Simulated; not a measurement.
# Moving the knobs of a GW run on KLaMgWO6 (F-43m)

Aim: change settings of a G0W0 run on KLaMgWO6 (F-43m) and see what moves.

Calculated with an electronic-structure code; G0W0 on PBE, plane waves, PAW; PAW set soft_1.

This is a report of a sequence of runs, with most program output left out.

### Step 1. Set-up

It takes space group F-43m (No. 216, cubic). The conventional cell has a = 7.993 Å, b = 7.993 Å, c = 7.993 Å, α = 90.00°, β = 90.00°, γ = 90.00°. Nearest to K lie 12 O at 2.83 Å. La has 12 O at 2.83 Å nearest. Mg has 6 O at 2.06 Å nearest. Nearest to W lie 6 O at 1.94 Å. Nearest to O lie 1 W at 1.94 Å and 1 Mg at 2.06 Å and 2 La at 2.83 Å and 2 K at 2.83 Å. Farther neighbours and most contacts between anions are not listed.

The cell and positions are those that the Materials Project relaxed with its own functionals (PBE, PBE+U or r2SCAN), kept fixed. Spin-orbit coupling is left out unless a step names it.

### Step 2. The base run: 2×2×2 mesh, 325 empty bands, screening to 108 eV, PAW set soft_1 files

G0W0 replaces the xc potential by the self-energy, built once from these orbitals. Only a window of levels is corrected, while the sums run over the empty bands that the input names. This step takes PAW set soft_1 files.

input.yaml

```yaml
crystal:
  lattice:
    - [0.0, 3.99643456, 3.99643456]
    - [3.99643456, 0.0, 3.99643456]
    - [3.99643456, 3.99643456, 0.0]
  atoms:
    - { symbol: K, position: [0.75, 0.75, 0.75] }
    - { symbol: La, position: [0.25, 0.25, 0.25] }
    - { symbol: Mg, position: [0.0, 0.0, 0.0] }
    - { symbol: W, position: [0.5, 0.5, 0.5] }
    - { symbol: O, position: [0.74286857, 0.25713143, 0.25713143] }
    - { symbol: O, position: [0.25713143, 0.74286857, 0.74286857] }
    - { symbol: O, position: [0.74286857, 0.74286857, 0.25713143] }
    - { symbol: O, position: [0.25713143, 0.25713143, 0.74286857] }
    - { symbol: O, position: [0.25713143, 0.74286857, 0.25713143] }
    - { symbol: O, position: [0.74286857, 0.25713143, 0.74286857] }
kpoints:
  mp_grid: { grid: [2, 2, 2] }
hamiltonian:
  xc: pbe
  pseudopotentials: { kind: paw, paw: { folder: soft_1 } }
scf:
  occupations: { method: fixed }
gw:
  n_empty_bands: 325
  ecut_chi: 108
  qp_bands: [v3, c3]
  qp_kpoints: band_edges
  screening: { model: contour_deformation }
```

Run with:

```
$ dft run input.yaml --threads 2 --pin off --max-ram 92160MiB --backend cuda --events-out ev --progress --plain --runs-dir out --devices 1 --max-vram 13GiB
```

Wall time 10 s (1 × NVIDIA H100 80GB HBM3 (shared by 6 runs) with 2 threads of AMD EPYC 7R13 (Zen 3), shared host); peak memory 1.2 GiB.

Numbers from this step:

| Item | Value |
| --- | --- |
| bands summed | 365 |
| RPA ε∞ on this mesh (eigenvalues) | 5.481, 5.481, 5.481 |
| plane waves in the screening matrix | 331 |
| q-points in the mesh | 8 |
| G0W0 gap on the mesh | 4.265 eV |
| k of the valence top | 0, 0, 0 |
| k of the conduction bottom | 0, 0, 0 |
| starting gap on the mesh | 2.488 eV |
| Z at the valence top | 0.7224 |
| Z at the conduction bottom | 0.7644 |
| least direct G0W0 gap on the computed points | 4.265 eV |

The gap on the mesh goes from 2.49 eV to 4.27 eV, a correction of +1.78 eV, though a band edge has moved to another state.

### Step 3. Variant: coarser q mesh

Edit input.yaml of step 2 so:

```diff
@@ -24,4 +24,4 @@
 gw:
-  n_empty_bands: 325
-  ecut_chi: 108
+  n_empty_bands: 289
+  ecut_chi: 100
   qp_bands: [v3, c3]
@@ -29 +29,2 @@
   screening: { model: contour_deformation }
+  q_mesh: [1, 1, 1]
```

Run time: 4.9 s. Hardware: 1 × NVIDIA H100 80GB HBM3 (shared by 6 runs) with 2 threads; peak memory 1.1 GiB.

Against the base:

| setting | base | variant |
| --- | --- | --- |
| empty bands | 325 | 289 |
| screening cutoff (eV) | 108 | 100 |
| q mesh | - | [1, 1, 1] |

| quantity | variant | base |
| --- | --- | --- |
| starting gap on the mesh | 2.488 | 2.488 |
| G0W0 gap on the mesh | 4.306 | 4.265 |
| least direct G0W0 gap on the computed points | 4.376 | 4.265 |
| Z at the valence top | 0.707 | 0.722 |
| Z at the conduction bottom | 0.745 | 0.764 |

### Step 4. Variant: plasmon pole at a typed frequency

Edit input.yaml of step 3 so:

```diff
@@ -28,3 +28,3 @@
   qp_kpoints: band_edges
-  screening: { model: contour_deformation }
-  q_mesh: [1, 1, 1]
+  screening: { model: godby_needs }
+  plasmon_pole_fit_frequency: 10
```

The job ended after 6.3 s (1 × NVIDIA H100 80GB HBM3 (shared by 6 runs) with 2 threads; peak memory 1.2 GiB; 7.1 s of CPU time).

The G0W0 gap on the mesh is 4.262 eV.

Against the base:

| setting | base | variant |
| --- | --- | --- |
| empty bands | 325 | 289 |
| screening cutoff (eV) | 108 | 100 |
| frequency model | contour deformation | plasmon pole |
| plasmon pole fit frequency | - | 10 |

| quantity | variant | base |
| --- | --- | --- |
| starting gap on the mesh | 2.488 | 2.488 |
| G0W0 gap on the mesh | 4.262 | 4.265 |
| least direct G0W0 gap on the computed points | 4.262 | 4.265 |
| Z at the valence top | 0.730 | 0.722 |
| Z at the conduction bottom | 0.767 | 0.764 |

### Step 5. What came out

| Property | Result |
| --- | --- |
| base | 4.27 eV, 10 s |
| coarser q mesh | 4.31 eV, 4.9 s |
| plasmon pole at a typed frequency | 4.26 eV, 6.3 s |

In words: Coarser q mesh: the gap moves by +0.04 eV and the time by a factor of 0.49; such settings are too crude to quote. The variant differs from the base in empty bands, screening cutoff and q mesh together, so the change can't be laid to one of them. Plasmon pole at a typed frequency: the gap moves by −0.003 eV. The variant differs from the base in empty bands, screening cutoff, frequency model and plasmon pole fit frequency together, so the change can't be laid to one of them. All runs here use a coarse mesh and modest cutoffs; they test settings and are not final values. The 2×2×2 mesh is coarse for this cell (its supercell is 11 Å along the shortest edge). The RPA ε∞ on it, from the PBE start, is 5.48; such meshes misread the long-range screening, most where the gap is narrow. Empty 4f levels lie among the conduction bands. Their place in the start is unsure; it enters the screening, and the edge itself where they lie low. The many-body steps are scalar-relativistic: spin-orbit coupling is not in them.

[Paths, hosts, dates, memory and timing lines, banners, echoed tables and standing remarks are left out of the program output.]

[Logs are printed without paths, hosts, clocks, repeated set-up lines and the standing remarks that a program may print on its own settings, such as how far it seeks lower states.]

[Runs of the session that timed out or met a known fault of the program may be left out.]

[Cells called generated may have been cut or substituted from an entry of the Crystallography Open Database or the Materials Project.]

[Hosts, paths, dates, database ids (printed as entryN), source tags and the programs' standing remarks are cut or masked in the printed files.]
